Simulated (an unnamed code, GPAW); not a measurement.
## CdCl2 (model structure) sheet: optical absorption

Aim: how much light one layer of CdCl2 (model structure) absorbs, and at which energies. The structure is a model built here, which may or may not match a known phase. The cell is first relaxed with the unnamed code.

Program: GPAW 26.7.0. Level of theory: DFT, PBE, plane-wave PAW (GPAW data sets), scalar-relativistic, RPA, optical limit. Results are calculated unless marked as measured.

## Step 1: The structure

The cell holds 3 atoms: 1 Cd and 2 Cl. Cell: a = 3.617 Å, b = 3.617 Å, c = 29.498 Å, α = 90.0°, β = 90.0°, γ = 60.0°. All Br replaced by Cl in a single layer of CdBr2. Vacuum lies along c. The height across the vacuum is the one that the program set for its solve, not the one typed.

## Step 2: Relaxation

The structure was built or cut out here, so it is relaxed before any spectrum is computed.

This step: DFT, PBE, plane-wave PAW, default files, scalar-relativistic, relaxation (unnamed code).

The input, input.yaml:

```yaml
crystal:
  lattice:
    - [3.6167187466, -2.9e-09, 0.0]
    - [1.8083593758, 3.1321703115, 0.0]
    - [0.0, 0.0, 19.11166667]
  atoms:
    - { symbol: Cd, position: [0.6666666667, 0.6666666667, 0.5] }
    - { symbol: Cl, position: [0.0, 0.0, 0.57453876] }
    - { symbol: Cl, position: [0.3333333333, 0.3333333333, 0.42546124] }
  periodic: [true, true, false]
kpoints:
  mp_grid: { grid: [7, 7, 1] }
scf:
  occupations: { method: fermi_dirac, width: 0.05 }
hamiltonian:
  xc: pbe
output:
  forces: true
  stress: true
relax:
  f_tol: 0.02
  max_steps: 50
  cell: {}
```

Launch:

```sh
> dft run input.yaml --threads 1 --pin off --max-ram 4096MiB --backend cpu --events-out ev --progress --plain --runs-dir out
```

Numbers of over 12 decimals in the logs are rounded to 6 here.

The program printed:

```text
Warning: crystal.periodic: the lattice vector that does not repeat stood 0.000° off the slab's normal, 19.112 Å along it as the deck builds it. The run solves the slab on a vector along the normal, 29.498 Å long, with every atom where it was (on the deck's vector they left 16.26 Å outside them, and the widest stretch free of ions among them is 1.42 Å). A fractional position that the run reports is one of the run's ce [...]
crystal.periodic: the lattice vector that does not repeat stood 0.000° off the slab's normal, 19.112 Å along it as the deck builds it. The run solves the slab on a vector along the normal, 29.498 Å long, with every atom where it was (on the deck's vector they left 16.26 Å outside them, and the widest stretch free of ions among them is 1.42 Å). A fractional position that the run reports is one of the run's cell, which [...]
Engine: dft, aarch64-unknown-linux-gnu
Pseudopotentials: kind: paw
Pseudopotential: Cd, paw, valence charge 20, recommended cutoff 420 eV (normal), Cd.paw
Pseudopotential: Cl, paw, valence charge 7, recommended cutoff 420 eV (normal), Cl.paw
Functional definition: PBE
  parameter kappa = 0.804
  parameter beta = 0.066725
  exchange = pbe_x(kappa = kappa, mu = beta*pi^2/3)
  correlation = pbe_c(beta = beta)
Crystal: 3 atoms, lattice volume = 334.161 Å³
Basis set: ecut = 420 eV, 6423 PW (Γ), exchange–correlation on 50×50×400 points (8 copies of the dense FFT grid, shifted against one another)
Bands: 21, of which v1, the nominal top of the filled ones, is band 17 counted from 1 (16 counted from 0)
Symmetry: 12 space group operations
Space group: P-3m1 (ITA 164), of the structure as read, at distance tolerance 6.9e-5 Å
k-points: 8 of 49
Non-local potential: Cd, projectors of the file, l = 0: 3, l = 1: 2, l = 2: 2, l = 3: 1
Non-local potential: Cl, projectors of the file, l = 0: 2, l = 1: 2, l = 2: 2
PAW form: soft (Blöchl's): semilocal exchange-correlation on the pseudo side does not see the compensation charge
PAW one-centre angular grid: Cd, 590 points (default); XC on 64 Gauss nodes
PAW one-centre angular grid: Cl, 110 points (default); XC on 64 Gauss nodes
Initial density: superposition of atomic densities (neutral atoms: chi_scale 0, normalization atom), corrected by the library's trained network
Initial wavefunctions: pseudopotential atomic-orbital guess
Functional: x = pbe(κ = 0.804, μ = 0.219515), c = pbe(β = 0.066725)
SCF iter   1: F=—  HF=-10416.375789 eV  |F-HF|=—  |Δ(HF+E_count)|=         —  Δρ=4.42e-4  dr2=8.38e-4  ethr=1.77e-3  ⟨swp⟩=15.9  Hψ=1448  notcnv=0
preconditioner: auto → none  [insulator: Δε(μ)=4.490 eV  Ē_g=13.005 eV  σ=0.050 eV  W_gap=1.00  n_scr=16 (ndim 8)  ℏωp=10.4 eV  f_vac=0.786  D(μ)=0.00/eV (n_scr^D=0)  ε∞_Penn≈1.6]
SCF iter   2: F=—  HF=-10416.376989 eV  |F-HF|=—  |Δ(HF+E_count)|=   1.20e-3  Δρ=2.73e-4  dr2=2.90e-4  ethr=2.46e-6  ⟨swp⟩=4.1  Hψ=600  notcnv=0
SCF iter   3: F=—  HF=-10416.377087 eV  |F-HF|=—  |Δ(HF+E_count)|=   9.82e-5  Δρ=1.13e-4  dr2=5.20e-5  ethr=8.54e-7  ⟨swp⟩=3.2  Hψ=337  notcnv=0
SCF iter   4: F=—  HF=-10416.377163 eV  |F-HF|=—  |Δ(HF+E_count)|=   7.63e-5  Δρ=4.68e-5  dr2=5.01e-6  ethr=1.53e-7  ⟨swp⟩=3.1  Hψ=393  notcnv=0
SCF iter   5: F=—  HF=-10416.377173 eV  |F-HF|=—  |Δ(HF+E_count)|=   9.75e-6  Δρ=1.11e-5  dr2=6.17e-7  ethr=1.47e-8  ⟨swp⟩=2.6  Hψ=342  notcnv=0
SCF iter   6: F=-10416.377177 eV  HF=-10416.377177 eV  |F-HF|=1.14e-7  |Δ(HF+E_count)|=   4.34e-6  Δρ=2.70e-6  dr2=2.80e-8  ethr=2.94e-10  ⟨swp⟩=5.1  Hψ=968  notcnv=0
SCF 1 converged in 6 iterations: F = -10416.377177 eV  dr2 = 2.80e-8
  greatest PAW one-centre occupation: 1.000 electrons in one spin orbital (limit 2), on the Cd atom at site 0 (counted from 0), in its partial waves of l = 0
relax step   1: F+E_penalty+E_count = -10416.37717736 eV  Δ(F+E_penalty+E_count) = +0.000e0 eV  max|allowed force component| = 1.236e0 eV/Å  Δτ_max = 0.0000 Å  P = +7.354 N/m  Ω = 334.161 Å³  fix = [c, alpha, beta]  reactions: c +0.000 N/m  (6 SCF iters, dr2 threshold 1.00e-7 eV, accepted)
Crystal: 3 atoms, lattice volume = 359.160 Å³
Basis set: ecut = 420 eV, 7059 PW (Γ), exchange–correlation on 50×50×400 points (8 copies of the dense FFT grid, shifted against one another)
Initial density: handed on by an earlier stage of this run
Initial wavefunctions: those handed on with the density
iter 1 solved again at ethr=1.13e-4 eV; its pass at ethr=3.10e-3 eV (dr2=3.83e-2 eV) is discarded
SCF iter   1: F=—  HF=-10416.713055 eV  |F-HF|=—  |Δ(HF+E_count)|=         —  Δρ=2.19e-3  dr2=3.84e-2  ethr=1.13e-4  ⟨swp⟩=2.4  Hψ=1353  notcnv=0
preconditioner: auto → none  [insulator: Δε(μ)=3.921 eV  Ē_g=12.352 eV  σ=0.050 eV  W_gap=1.00  n_scr=16 (ndim 8)  ℏωp=10.0 eV  f_vac=0.781  D(μ)=0.00/eV (n_scr^D=0)  ε∞_Penn≈1.7]
SCF iter   2: F=—  HF=-10416.705623 eV  |F-HF|=—  |Δ(HF+E_count)|=   7.43e-3  Δρ=1.20e-3  dr2=9.07e-3  ethr=1.13e-4  ⟨swp⟩=2.9  Hψ=295  notcnv=0
SCF iter   3: F=—  HF=-10416.703675 eV  |F-HF|=—  |Δ(HF+E_count)|=   1.95e-3  Δρ=5.81e-4  dr2=6.11e-4  ethr=2.67e-5  ⟨swp⟩=2.4  Hψ=294  notcnv=0
SCF iter   4: F=—  HF=-10416.703974 eV  |F-HF|=—  |Δ(HF+E_count)|=   2.99e-4  Δρ=1.46e-4  dr2=4.52e-5  ethr=1.80e-6  ⟨swp⟩=2.1  Hψ=276  notcnv=0
SCF iter   5: F=—  HF=-10416.703990 eV  |F-HF|=—  |Δ(HF+E_count)|=   1.66e-5  Δρ=3.19e-5  dr2=2.58e-6  ethr=1.33e-7  ⟨swp⟩=3.1  Hψ=330  notcnv=0
SCF iter   6: F=—  HF=-10416.703993 eV  |F-HF|=—  |Δ(HF+E_count)|=   2.59e-6  Δρ=1.38e-5  dr2=5.48e-7  ethr=8.82e-10  ⟨swp⟩=6.9  Hψ=822  notcnv=0
SCF iter   7: F=-10416.703993 eV  HF=-10416.703993 eV  |F-HF|=1.97e-8  |Δ(HF+E_count)|=   1.33e-7  Δρ=3.02e-6  dr2=1.23e-8  ethr=8.82e-10  ⟨swp⟩=5.0  Hψ=605  notcnv=0
SCF 2 converged in 7 iterations: F = -10416.703993 eV  dr2 = 1.23e-8
relax step   2: F+E_penalty+E_count = -10416.70399284 eV  Δ(F+E_penalty+E_count) = -3.268e-1 eV  max|allowed force component| = 1.726e-1 eV/Å  Δτ_max = 0.1210 Å  P = +1.317 N/m  Ω = 359.160 Å³  energy of the carried Pulay correction = -9.694e-4 eV  fix = [c, alpha, beta]  reactions: c +0.000 N/m  (7 SCF iters, dr2 threshold 3.00e-7 eV, accepted)
Crystal: 3 atoms, lattice volume = 377.890 Å³
Basis set: ecut = 420 eV, 7347 PW (Γ), exchange–correlation on 50×50×400 points (8 copies of the dense FFT grid, shifted against one another)
iter 1 solved again at ethr=3.36e-5 eV; its pass at ethr=3.10e-3 eV (dr2=1.14e-2 eV) is discarded
SCF iter   1: F=—  HF=-10416.757231 eV  |F-HF|=—  |Δ(HF+E_count)|=         —  Δρ=1.44e-3  dr2=1.21e-2  ethr=3.36e-5  ⟨swp⟩=3.6  Hψ=1265  notcnv=0
preconditioner: auto → none  [insulator: Δε(μ)=3.875 eV  Ē_g=12.400 eV  σ=0.050 eV  W_gap=1.00  n_scr=16 (ndim 8)  ℏωp=9.7 eV  f_vac=0.787  D(μ)=0.00/eV (n_scr^D=0)  ε∞_Penn≈1.6]
SCF iter   2: F=—  HF=-10416.754443 eV  |F-HF|=—  |Δ(HF+E_count)|=   2.79e-3  Δρ=7.22e-4  dr2=2.24e-3  ethr=3.36e-5  ⟨swp⟩=2.1  Hψ=249  notcnv=0
SCF iter   3: F=—  HF=-10416.754006 eV  |F-HF|=—  |Δ(HF+E_count)|=   4.37e-4  Δρ=3.29e-4  dr2=3.83e-4  ethr=6.60e-6  ⟨swp⟩=2.9  Hψ=269  notcnv=0
SCF iter   4: F=—  HF=-10416.753979 eV  |F-HF|=—  |Δ(HF+E_count)|=   2.67e-5  Δρ=1.37e-4  dr2=6.41e-5  ethr=1.13e-6  ⟨swp⟩=2.8  Hψ=280  notcnv=0
SCF iter   5: F=—  HF=-10416.753947 eV  |F-HF|=—  |Δ(HF+E_count)|=   3.16e-5  Δρ=4.00e-5  dr2=4.12e-6  ethr=1.89e-7  ⟨swp⟩=2.6  Hψ=301  notcnv=0
SCF iter   6: F=-10416.753948 eV  HF=-10416.753948 eV  |F-HF|=2.46e-8  |Δ(HF+E_count)|=   7.32e-7  Δρ=5.01e-6  dr2=9.53e-8  ethr=8.82e-10  ⟨swp⟩=5.1  Hψ=978  notcnv=0
SCF 3 converged in 6 iterations: F = -10416.753948 eV  dr2 = 9.53e-8
relax step   3: F+E_penalty+E_count = -10416.75394795 eV  Δ(F+E_penalty+E_count) = -4.996e-2 eV  max|allowed force component| = 5.145e-2 eV/Å  Δτ_max = 0.0699 Å  P = +0.482 N/m  Ω = 377.890 Å³  energy of the carried Pulay correction = -1.651e-3 eV  fix = [c, alpha, beta]  reactions: c +0.000 N/m  (6 SCF iters, dr2 threshold 3.00e-7 eV, accepted)
[...]
relax step   4: F+E_penalty+E_count = -10416.76126399 eV  Δ(F+E_penalty+E_count) = -7.316e-3 eV  max|allowed force component| = 8.334e-5 eV/Å  Δτ_max = 0.0364 Å  P = +0.048 N/m  Ω = 388.404 Å³  energy of the carried Pulay correction = -2.019e-3 eV  fix = [c, alpha, beta]  reactions: c +0.000 N/m  (6 SCF iters, dr2 threshold 3.00e-7 eV, accepted)
[...]
relax step   5: F+E_penalty+E_count = -10416.76308441 eV  Δ(F+E_penalty+E_count) = -1.820e-3 eV  max|allowed force component| = 2.682e-4 eV/Å  Δτ_max = 0.0000 Å  P = +0.058 N/m  Ω = 388.404 Å³  fix = [c, alpha, beta]  reactions: c +0.000 N/m  stress off target by 5.84e-2 N/m on what of the cell is left free  SCF on the basis re-selected at this cell (its energy is not comparable with the rows above)  (7 SCF iters)
[...]
relax step   6: F+E_penalty+E_count = -10416.76312527 eV  Δ(F+E_penalty+E_count) = -4.086e-5 eV  max|allowed force component| = 6.703e-4 eV/Å  Δτ_max = 0.0025 Å  P = +0.008 N/m  Ω = 389.410 Å³  energy of the carried Pulay correction = -3.199e-5 eV  fix = [c, alpha, beta]  reactions: c +0.000 N/m  (5 SCF iters, dr2 threshold 5.16e-9 eV, accepted)
iter 1 solved again at ethr=6.98e-6 eV; its pass at ethr=3.10e-3 eV (dr2=2.37e-3 eV) is discarded
SCF iter   1: F=—  HF=-10416.763150 eV  |F-HF|=—  |Δ(HF+E_count)|=         —  Δρ=4.24e-6  dr2=2.27e-8  ethr=6.98e-6  ⟨swp⟩=3.8  Hψ=1796  notcnv=0
eigensolver tolerance schedule: the retry pair's looser diagonalisation over-reported the residual by 104805.62 of it (diagonalisation noise at an unbounded share of the residual, at the tolerance the schedule requests for it); recorded, not acted on — ethr = c·dr2/N_el stays at c = 1.0e-1
preconditioner: auto → none  [insulator: Δε(μ)=3.902 eV  Ē_g=12.363 eV  σ=0.050 eV  W_gap=1.00  n_scr=16 (ndim 8)  ℏωp=9.6 eV  f_vac=0.789  D(μ)=0.00/eV (n_scr^D=0)  ε∞_Penn≈1.6]
SCF iter   2: F=—  HF=-10416.763155 eV  |F-HF|=—  |Δ(HF+E_count)|=   4.87e-6  Δρ=2.25e-6  dr2=1.21e-8  ethr=6.66e-11  ⟨swp⟩=6.1  Hψ=703  notcnv=0
SCF iter   3: F=—  HF=-10416.763156 eV  |F-HF|=—  |Δ(HF+E_count)|=   1.09e-6  Δρ=1.52e-6  dr2=2.97e-9  ethr=3.55e-11  ⟨swp⟩=2.0  Hψ=206  notcnv=0
SCF iter   4: F=—  HF=-10416.763158 eV  |F-HF|=—  |Δ(HF+E_count)|=   1.79e-6  Δρ=4.85e-7  dr2=1.11e-9  ethr=8.73e-12  ⟨swp⟩=3.0  Hψ=372  notcnv=0
SCF iter   5: F=—  HF=-10416.763158 eV  |F-HF|=—  |Δ(HF+E_count)|=   2.33e-7  Δρ=1.43e-7  dr2=5.51e-11  ethr=3.28e-12  ⟨swp⟩=2.5  Hψ=268  notcnv=0
SCF iter   6: F=-10416.763158 eV  HF=-10416.763158 eV  |F-HF|=8.23e-9  |Δ(HF+E_count)|=   3.64e-8  Δρ=3.97e-8  dr2=2.33e-12  ethr=1.00e-12  ⟨swp⟩=8.8  Hψ=1002  notcnv=0
SCF 7 converged in 6 iterations: F = -10416.763158 eV  dr2 = 2.33e-12
relax step   7: F+E_penalty+E_count = -10416.76315820 eV  Δ(F+E_penalty+E_count) = -3.293e-5 eV  max|allowed force component| = 6.826e-4 eV/Å  Δτ_max = 0.0000 Å  P = +0.008 N/m  Ω = 389.410 Å³  fix = [c, alpha, beta]  reactions: c +0.000 N/m  stress off target by 7.76e-3 N/m on what of the cell is left free  SCF on the basis re-selected at this cell (its energy is not comparable with the rows above)  (6 SCF iters)
basis re-selected at this cell: Δ(F+E_penalty+E_count) = -3.293e-5 eV, ΔP = -0.000 N/m vs the last step (what re-selecting the basis moved, of the pressure what is left beyond the Pulay correction that the steps carried, after the strain that the cell walked since its last selection, with what the two solves' SCF thresholds leave and, on support functions, any second-order correction that the steps lacked; it is no m [...]
SCF converged after 6 iterations
Free energy (F): -10416.763158 eV
Harris-Foulkes:  -10416.763158 eV  (|F-HF|=8.23e-9)
Internal energy: -10416.763158 eV  (E = F + TS)
E sigma→0 (E₀):  -10416.763158 eV
Fermi energy:    -6.025304 eV
--- Per-component energies (eV) ---
  E_band       = -966.634653
  E_kinetic    = 825.490271
  E_local      = -53061.370631  (includes V_loc(G=0)·N_el)
  E_nonlocal   = 92.460097
  E_hartree    = 26088.653216
  E_xc         = -389.514041
  E_vxc        = -463.676858  (∫ρ·V_xc dr)
  E_paw        = -5403.686131  (= ΣΔE_a)
  E_vpaw       = -536.844155  (= ΣTr[D̂ρ^β])
  E_aug_tail   = 0.000192  (compensation charges beyond the density's cutoff)
  E_ewald      = 21431.203869
  E_smearing   = -0.000000  (= −TS)
  E_closure    = 0.000000  (closes the sum)
  Σ components = -10416.763158   (vs F -10416.763158, Δ=0.00e0)
--- Forces (eV/Å), atoms counted from 1 ---
  atom   1  Cd    -0.00000000    -0.00000000     0.00000000
  atom   2  Cl    -0.00000000     0.00000000    -0.00068264
  atom   3  Cl    -0.00000000    -0.00000000     0.00068264
  max |Σ_I F_I| component: 1.85e-17 eV/Å
--- 2D stress c σ (N/m, compression-positive) ---
        0.007761      -0.000000      -0.000000
        0.000000       0.007761      -0.000000
       -0.000000      -0.000000       0.000000
  P = ½ c Tr σ = 0.0078 N/m
--- Relaxed structure (5 steps of the walk, 5 accepted, 2 SCFs on fresh bases) ---
  F+E_penalty+E_count = -10416.76315820 eV   max|allowed force component| = 6.826e-4 eV/Å   (the final SCF, on the basis selected at the relaxed cell)
  cell:  # Å, volume = 389.4102 Å³
    - [3.904274, -3.1234200953590548e-9, 0]
    - [1.952137, 3.381201, 0]
    - [0, 0, 29.498240]
  atoms:
    - { symbol: Cd, position: [0.666667, 0.666667, 0.323946] }
    - { symbol: Cl, position: [0.0, 2.498858715107293e-19, 0.372653] }
    - { symbol: Cl, position: [0.333333, 0.333333, 0.275239] }
```

Run time: 29 s. Hardware: 1 thread of Arm Neoverse V1, shared host; peak memory 0.49 GiB.

With the open boundary the program solves in a cell lengthened to 29.5 Å along the normal; volumes below are of that cell.

Relaxation path:

```
step  energy less that of the first step (eV)  largest force component (eV/Å)  volume (Å³)
   1                                   0.0000                          1.2363       334.16
   2                                  -0.3268                          0.1726       359.16
   3                                  -0.3768                          0.0514       377.89
   4                                  -0.3841                          0.0001       388.40
  5*                                  -0.3859                          0.0003       388.40
   6                                  -0.3859                          0.0007       389.41
  7*                                  -0.3860                          0.0007       389.41
```

Relaxation steps marked * repeat the geometry before them on a plane-wave basis chosen anew for their cell, so energy and pressure can jump there.

The run keeps the 12 symmetry operations that it works with, so distortions that break them were not tested.

```
cell as run  before  after  change
      a (Å)   3.617  3.904  +8.0 %
      b (Å)   3.617  3.904  +8.0 %
```

The atoms that moved most (Å, along periodic axes as changes of fractional coordinates times the final cell, across vacuum about the mean position):

```
atom     dx     dy      dz  length
 Cl2  0.000  0.000   0.012   0.012
 Cl3  0.000  0.000  -0.012   0.012
```

The relaxed structure:

```xyz
3
Lattice="3.9043 0.0000 0.0000 1.9521 3.3812 0.0000 0.0000 0.0000 29.4982" Properties=species:S:1:pos:R:3
Cd    3.9043    2.2541    9.5558
Cl    0.0000    0.0000   10.9926
Cl    1.9521    1.1271    8.1191
```

The relaxation ends with a largest force component of 6.8e-4 eV/Å.

[end of part 1 of 2]

[Machine, clock and banner lines and Python warnings are left out of the logs.]

[Logs are printed without paths, hosts, clocks, repeated set-up lines and the standing remarks that a program may print on its own settings, such as how far it seeks lower states.]

[Hosts, paths, dates, database ids (printed as entryN), source tags and the programs' standing remarks are cut or masked in the printed files.]
